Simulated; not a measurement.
# Moving the knobs of a GW run on Sr2Nb2O7 (Cmc2_1)

A base run on Sr2Nb2O7 (Cmc2_1), then changed inputs.

Main program and level: unnamed code; G0W0 on LDA, plane waves, PAW.

## Step 1: The structure

Symmetry: Cmc2_1, No. 36, orthorhombic system. The conventional cell has a = 3.933 Å, b = 26.726 Å, c = 5.683 Å, α = 90.00°, β = 90.00°, γ = 90.00°. Nearest to Sr lie 12 O at 2.54 to 2.98 Å. Nearest to Sr lie 7 O at 2.44 to 3.03 Å. Nearest to Nb lie 6 O at 1.83 to 2.23 Å. Nearest to Nb lie 6 O at 1.84 to 2.19 Å. O has 2 Nb at 1.95 to 2.07 Å and 2 Sr at 2.54 Å nearest. Nearest to O lie 1 Nb at 1.83 Å and 3 Sr at 2.51 to 2.65 Å. Farther neighbours and most contacts between anions are not listed.

Geometry: measured cell, ions relaxed with LDA. The runs that relaxed it are not among those shown. The default PAW set here is soft_2. Its files were made with PBE.

## Step 2: The base run: 4×4×2 mesh, 414 empty bands, screening to 72 eV, plasmon pole

Now the one-shot GW correction: screening in the RPA, then the self-energy of the levels asked for.

Input file input.yaml:

```yaml
crystal:
  lattice:
    - [1.9665, -13.363, 0.0]
    - [1.9665, 13.363, 0.0]
    - [0.0, 0.0, 5.683]
  atoms:
    - { symbol: Sr, position: [0.5521877735, 0.4478122265, 0.5350979701] }
    - { symbol: Sr, position: [0.4478122265, 0.5521877735, 0.0350979701] }
    - { symbol: Sr, position: [0.2884570159, 0.7115429841, 0.4875494494] }
    - { symbol: Sr, position: [0.7115429841, 0.2884570159, 0.9875494494] }
    - { symbol: Nb, position: [0.1606484813, 0.8393515187, 0.5150898079] }
    - { symbol: Nb, position: [0.8393515187, 0.1606484813, 0.0150898079] }
    - { symbol: Nb, position: [0.9434264842, 0.0565735158, 0.5349215033] }
    - { symbol: Nb, position: [0.0565735158, 0.9434264842, 0.0349215033] }
    - { symbol: O, position: [0.0935471133, 0.9064528867, 0.3315407553] }
    - { symbol: O, position: [0.9064528867, 0.0935471133, 0.8315407553] }
    - { symbol: O, position: [0.2020724294, 0.7979275706, 0.2582045411] }
    - { symbol: O, position: [0.7979275706, 0.2020724294, 0.7582045411] }
    - { symbol: O, position: [0.5473132226, 0.4526867774, 0.0581390819] }
    - { symbol: O, position: [0.4526867774, 0.5473132226, 0.5581390819] }
    - { symbol: O, position: [0.9940311537, 0.0059688463, 0.2826369759] }
    - { symbol: O, position: [0.0059688463, 0.9940311537, 0.7826369759] }
    - { symbol: O, position: [0.8925161746, 0.1074838254, 0.3171551388] }
    - { symbol: O, position: [0.1074838254, 0.8925161746, 0.8171551388] }
    - { symbol: O, position: [0.3501854685, 0.6498145315, 0.0412420124] }
    - { symbol: O, position: [0.6498145315, 0.3501854685, 0.5412420124] }
    - { symbol: O, position: [0.7875113644, 0.2124886356, 0.234822764] }
    - { symbol: O, position: [0.2124886356, 0.7875113644, 0.734822764] }
kpoints:
  mp_grid: { grid: [4, 4, 2] }
hamiltonian:
  xc: lda
scf:
  occupations: { method: fixed }
gw:
  n_empty_bands: 414
  ecut_chi: 72
  qp_bands: [v4, c4]
  qp_kpoints: band_edges
  screening: { model: godby_needs }
```

Command:

```console
$ dft run input.yaml --threads 24 --pin off --max-ram 82944MiB --backend cuda --events-out ev --progress --plain --runs-dir out --devices 1 --max-vram 78GiB
```

Numbers of over 12 decimals in the logs are rounded to 6 here.

Log:

```text
GPUs: using 1 of 1 available (devices: 1).
Engine: dft, aarch64-unknown-linux-gnu
Pseudopotentials: kind: paw
Pseudopotential: Sr, paw, valence charge 10, recommended cutoff 420 eV (normal), Sr.paw
Pseudopotential: Nb, paw, valence charge 13, recommended cutoff 420 eV (normal), Nb.paw
Pseudopotential: O, paw, valence charge 6, recommended cutoff 420 eV (normal), O.paw
Functional definition: SPW92
  exchange = slater_x
  correlation = pw_c
[...]
Crystal: 22 atoms, lattice volume = 298.680 Å³
Basis set: ecut = 420 eV, 5889 PW (Γ)
Bands: 110, of which v1, the nominal top of the filled ones, is band 88 counted from 1 (87 counted from 0)
Symmetry: 4 space group operations
Space group: Cmc21 (ITA 36), of the structure as read, at distance tolerance 6.7e-5 Å
k-points: 14 of 32
Non-local potential: Sr, projectors of the file, l = 0: 3, l = 1: 2, l = 2: 2
Non-local potential: Nb, projectors of the file, l = 0: 3, l = 1: 2, l = 2: 2, l = 3: 1
Non-local potential: O, projectors of the file, l = 0: 2, l = 1: 2, l = 2: 1
PAW form: soft (Blöchl's): semilocal exchange-correlation on the pseudo side does not see the compensation charge
PAW frozen core: Sr, regenerated for the run's functional, and the local potential with it (the file was generated under x = pbe(κ = 0.804, μ = 0.219515), c = pbe(β = 0.066725))
PAW frozen core: Nb, regenerated for the run's functional, and the local potential with it (the file was generated under x = pbe(κ = 0.804, μ = 0.219515), c = pbe(β = 0.066725))
PAW frozen core: O, regenerated for the run's functional, and the local potential with it (the file was generated under x = pbe(κ = 0.804, μ = 0.219515), c = pbe(β = 0.066725))
PAW one-centre angular grid: Sr, 110 points (default); XC on 64 Gauss nodes
PAW one-centre angular grid: Nb, 590 points (default); XC on 64 Gauss nodes
PAW one-centre angular grid: O, 110 points (default); XC on 64 Gauss nodes
Initial density: superposition of atomic densities (neutral atoms: chi_scale 0, normalization atom), corrected by the library's trained network
Initial wavefunctions: pseudopotential atomic-orbital guess
[...]
Functional: x = slater, c = lda
SCF iter   1: F=—  HF=-39353.000056 eV  |F-HF|=—  |Δ(HF+E_count)|=         —  Δρ=1.81e-2  dr2=1.01e0  ethr=1.77e-3  ⟨swp⟩=5.0  Hψ=6099  notcnv=0  defer=276
preconditioner: auto → Resta (q_TF=auto, 2.498 Å⁻¹)  ε∞=4.9  [insulator: Δε(μ)=2.431 eV  Ē_g=12.688 eV  n_scr=78 (ndim 8)  ℏωp=25.1 eV  f_vac=0.063  ε∞_Penn≈4.9]
SCF iter   2: F=—  HF=-39352.818269 eV  |F-HF|=—  |Δ(HF+E_count)|=   1.82e-1  Δρ=7.47e-3  dr2=1.34e-1  ethr=5.74e-4  ⟨swp⟩=2.1  Hψ=2437  notcnv=0  defer=274
SCF iter   3: F=—  HF=-39352.790860 eV  |F-HF|=—  |Δ(HF+E_count)|=   2.74e-2  Δρ=2.59e-3  dr2=1.88e-2  ethr=7.60e-5  ⟨swp⟩=2.0  Hψ=2201  notcnv=0  defer=280
SCF iter   4: F=—  HF=-39352.786490 eV  |F-HF|=—  |Δ(HF+E_count)|=   4.37e-3  Δρ=1.37e-3  dr2=5.20e-3  ethr=1.07e-5  ⟨swp⟩=2.8  Hψ=1965  notcnv=0  defer=280
SCF iter   5: F=—  HF=-39352.785456 eV  |F-HF|=—  |Δ(HF+E_count)|=   1.03e-3  Δρ=2.85e-4  dr2=2.65e-4  ethr=2.95e-6  ⟨swp⟩=2.0  Hψ=2200  notcnv=0  defer=280
SCF iter   6: F=—  HF=-39352.785454 eV  |F-HF|=—  |Δ(HF+E_count)|=   2.19e-6  Δρ=1.23e-4  dr2=6.75e-5  ethr=1.50e-7  ⟨swp⟩=2.1  Hψ=2417  notcnv=0  defer=271
[...]
SCF iter   9: F=—  HF=-39352.785446 eV  |F-HF|=—  |Δ(HF+E_count)|=   7.60e-8  Δρ=1.08e-5  dr2=4.02e-7  ethr=1.76e-9  ⟨swp⟩=2.0  Hψ=2021  notcnv=0  defer=239
SCF iter  10: F=—  HF=-39352.785446 eV  |F-HF|=—  |Δ(HF+E_count)|=   2.28e-8  Δρ=6.70e-6  dr2=1.41e-7  ethr=5.68e-11  ⟨swp⟩=15.4  Hψ=7922  notcnv=0
SCF iter  11: F=-39352.785446 eV  HF=-39352.785446 eV  |F-HF|=5.81e-9  |Δ(HF+E_count)|=   2.24e-9  Δρ=2.25e-6  dr2=1.81e-8  ethr=5.68e-11  ⟨swp⟩=2.0  Hψ=2828  notcnv=0
SCF 1 converged in 11 iterations: F = -39352.785446 eV  dr2 = 1.81e-8
[...]
NSCF: frozen V_eff on 14 k-points
[...]
SCF converged after 11 iterations
[...]
6    92     12.6719   -14.0741    -4.8351   -20.7575  0.8063    14.5396    14.5202  root
     7    85      7.8714   -25.6446     4.7600   -20.7719  0.7789     7.7585     7.7586  root
     7    86      7.8714   -25.6446     4.7600   -20.7719  0.7789     7.7585     7.7586  root
     7    87      8.0333   -25.7319     4.7946   -20.8714  0.7786     7.9674     7.9674  root
     7    88      8.0333   -25.7319     4.7946   -20.8714  0.7786     7.9674     7.9674  root
     7    89     12.4450   -14.5022    -4.4985   -20.8310  0.8076    14.2927    14.2752  root
     7    90     12.4450   -14.5022    -4.4985   -20.8310  0.8076    14.2927    14.2752  root
     7    91     12.7458   -14.8157    -4.7444   -21.4243  0.8018    14.6303    14.6100  root
[...]
13    89     11.0974   -13.9813    -4.1917   -19.8136  0.8132    12.7500    12.7380  root
    13    90     11.0974   -13.9813    -4.1917   -19.8136  0.8132    12.7500    12.7380  root
    13    91     11.7062   -13.9543    -4.3232   -19.9979  0.8121    13.4404    13.4267  root
    13    92     11.7062   -13.9543    -4.3232   -19.9979  0.8121    13.4404    13.4267  root
```

Elapsed: 34 s, on 1 × NVIDIA GB200 (shared by 2 runs) with 24 threads of Arm Neoverse V2, shared host; peak memory 3.3 GiB; 5.1 min of CPU time.

In the SCF lines HF is the Harris–Foulkes energy and dr2 the Hartree energy of the density residual, in eV; the loop may stop once dr2 is under the threshold and the program's other checks hold. Hψ counts applications of the Hamiltonian.

Numbers from this step:

```
bands summed                                 : 502
plasmon-pole fit frequency                   : 28.50 eV
RPA ε∞ on this mesh (eigenvalues)            : 4.438, 4.908, 4.939
plane waves in the screening matrix          : 407
q-points in the mesh                         : 32
G0W0 gap on the mesh                         : 4.309 eV
k of the valence top                         : 0, -0.5, 0
k of the conduction bottom                   : 0, 0, 0
starting gap on the mesh                     : 2.652 eV
Z at the valence top                         : 0.7784
Z at the conduction bottom                   : 0.8177
least direct G0W0 gap on the computed points : 4.464 eV
```

The gap on the mesh goes from 2.65 eV to 4.31 eV, a correction of +1.66 eV. Between the two edge states, bare exchange in place of the xc potential would open the gap by 10.68 eV, and correlation takes back 9.02 eV.

## Step 3: Variant: plasmon pole at a typed frequency

Changes to input.yaml since step 2:

```diff
@@ -35,4 +35,4 @@
 gw:
-  n_empty_bands: 414
-  ecut_chi: 72
+  n_empty_bands: 678
+  ecut_chi: 100
   qp_bands: [v4, c4]
@@ -40 +40,2 @@
   screening: { model: godby_needs }
+  plasmon_pole_fit_frequency: 10
```

Log:

```text
GPUs: using 1 of 1 available (devices: 1).
[...]
Crystal: 22 atoms, lattice volume = 298.680 Å³
Basis set: ecut = 420 eV, 5889 PW (Γ)
Bands: 110, of which v1, the nominal top of the filled ones, is band 88 counted from 1 (87 counted from 0)
[... 1 set-up line as in the run before ...]
[...]
k-points: 14 of 32
[...]
SCF iter   1: F=—  HF=-39353.000056 eV  |F-HF|=—  |Δ(HF+E_count)|=         —  Δρ=1.81e-2  dr2=1.01e0  ethr=1.77e-3  ⟨swp⟩=5.0  Hψ=6099  notcnv=0  defer=276
[...]
SCF iter   6: F=—  HF=-39352.785454 eV  |F-HF|=—  |Δ(HF+E_count)|=   2.19e-6  Δρ=1.23e-4  dr2=6.75e-5  ethr=1.50e-7  ⟨swp⟩=2.1  Hψ=2417  notcnv=0  defer=271
[...]
SCF iter   9: F=—  HF=-39352.785446 eV  |F-HF|=—  |Δ(HF+E_count)|=   7.60e-8  Δρ=1.08e-5  dr2=4.02e-7  ethr=1.76e-9  ⟨swp⟩=2.0  Hψ=2021  notcnv=0  defer=239
[...]
SCF iter  11: F=-39352.785446 eV  HF=-39352.785446 eV  |F-HF|=5.81e-9  |Δ(HF+E_count)|=   2.24e-9  Δρ=2.25e-6  dr2=1.81e-8  ethr=5.68e-11  ⟨swp⟩=2.0  Hψ=2828  notcnv=0
SCF 1 converged in 11 iterations: F = -39352.785446 eV  dr2 = 1.81e-8
[...]
NSCF: frozen V_eff on 14 k-points
[...]
SCF converged after 11 iterations
[...]
6    92     12.6719   -14.0741    -5.0440   -20.7575  0.7661    14.3366    14.3113  root
     7    85      7.8714   -25.6446     4.7237   -20.7719  0.7375     7.7220     7.7223  root
     7    86      7.8714   -25.6446     4.7237   -20.7719  0.7375     7.7220     7.7223  root
     7    87      8.0333   -25.7319     4.7503   -20.8714  0.7371     7.9230     7.9232  root
     7    88      8.0333   -25.7319     4.7503   -20.8714  0.7371     7.9230     7.9232  root
     7    89     12.4450   -14.5022    -4.6936   -20.8310  0.7694    14.1032    14.0801  root
     7    90     12.4450   -14.5022    -4.6936   -20.8310  0.7694    14.1032    14.0801  root
     7    91     12.7458   -14.8157    -4.9743   -21.4243  0.7600    14.4056    14.3801  root
[...]
13    89     11.0974   -13.9813    -4.3336   -19.8136  0.7770    12.6133    12.5960  root
    13    90     11.0974   -13.9813    -4.3336   -19.8136  0.7770    12.6133    12.5960  root
    13    91     11.7062   -13.9543    -4.4817   -19.9979  0.7754    13.2873    13.2680  root
    13    92     11.7062   -13.9543    -4.4817   -19.9979  0.7754    13.2873    13.2680  root
```

The job ended after 63 s (1 × NVIDIA GB200 (shared by 2 runs) with 24 threads; peak memory 5.2 GiB).

The G0W0 gap on the mesh is 4.243 eV.

Against the base:

| setting | base | variant |
| --- | --- | --- |
| empty bands | 414 | 678 |
| screening cutoff (eV) | 72 | 100 |
| plasmon pole fit frequency | - | 10 |

| quantity | variant | base |
| --- | --- | --- |
| starting gap on the mesh | 2.652 | 2.652 |
| G0W0 gap on the mesh | 4.243 | 4.309 |
| least direct G0W0 gap on the computed points | 4.386 | 4.464 |
| Z at the valence top | 0.737 | 0.778 |
| Z at the conduction bottom | 0.783 | 0.818 |

## Step 4: Results

```yaml
base: 4.31 eV, 34 s
plasmon_pole_at_a_typed_frequency: 4.24 eV, 63 s
```

**Reading.** Plasmon pole at a typed frequency: the gap moves by −0.07 eV. The variant differs from the base in empty bands, screening cutoff and plasmon pole fit frequency together, so the change can't be laid to one of them. All runs here use a coarse mesh and modest cutoffs; they test settings and are not final values. The 4×4×2 mesh is coarse for this cell (its supercell is 11 Å along the shortest edge). The RPA ε∞ on it, from the LDA start, is 4.44, 4.91 and 4.94; such meshes misread the long-range screening, most where the gap is narrow. The many-body steps are scalar-relativistic: spin-orbit coupling is not in them.

[Paths, hosts, dates, memory and timing lines, banners, echoed tables and standing remarks are left out of the program output.]

[Logs are printed without paths, hosts, clocks, repeated set-up lines and the standing remarks that a program may print on its own settings, such as how far it seeks lower states.]

[Runs of the session that timed out or met a known fault of the program may be left out.]

[Cells called generated may have been cut or substituted from an entry of the Crystallography Open Database or the Materials Project.]

[Hosts, paths, dates, database ids (printed as entryN), source tags and the programs' standing remarks are cut or masked in the printed files.]
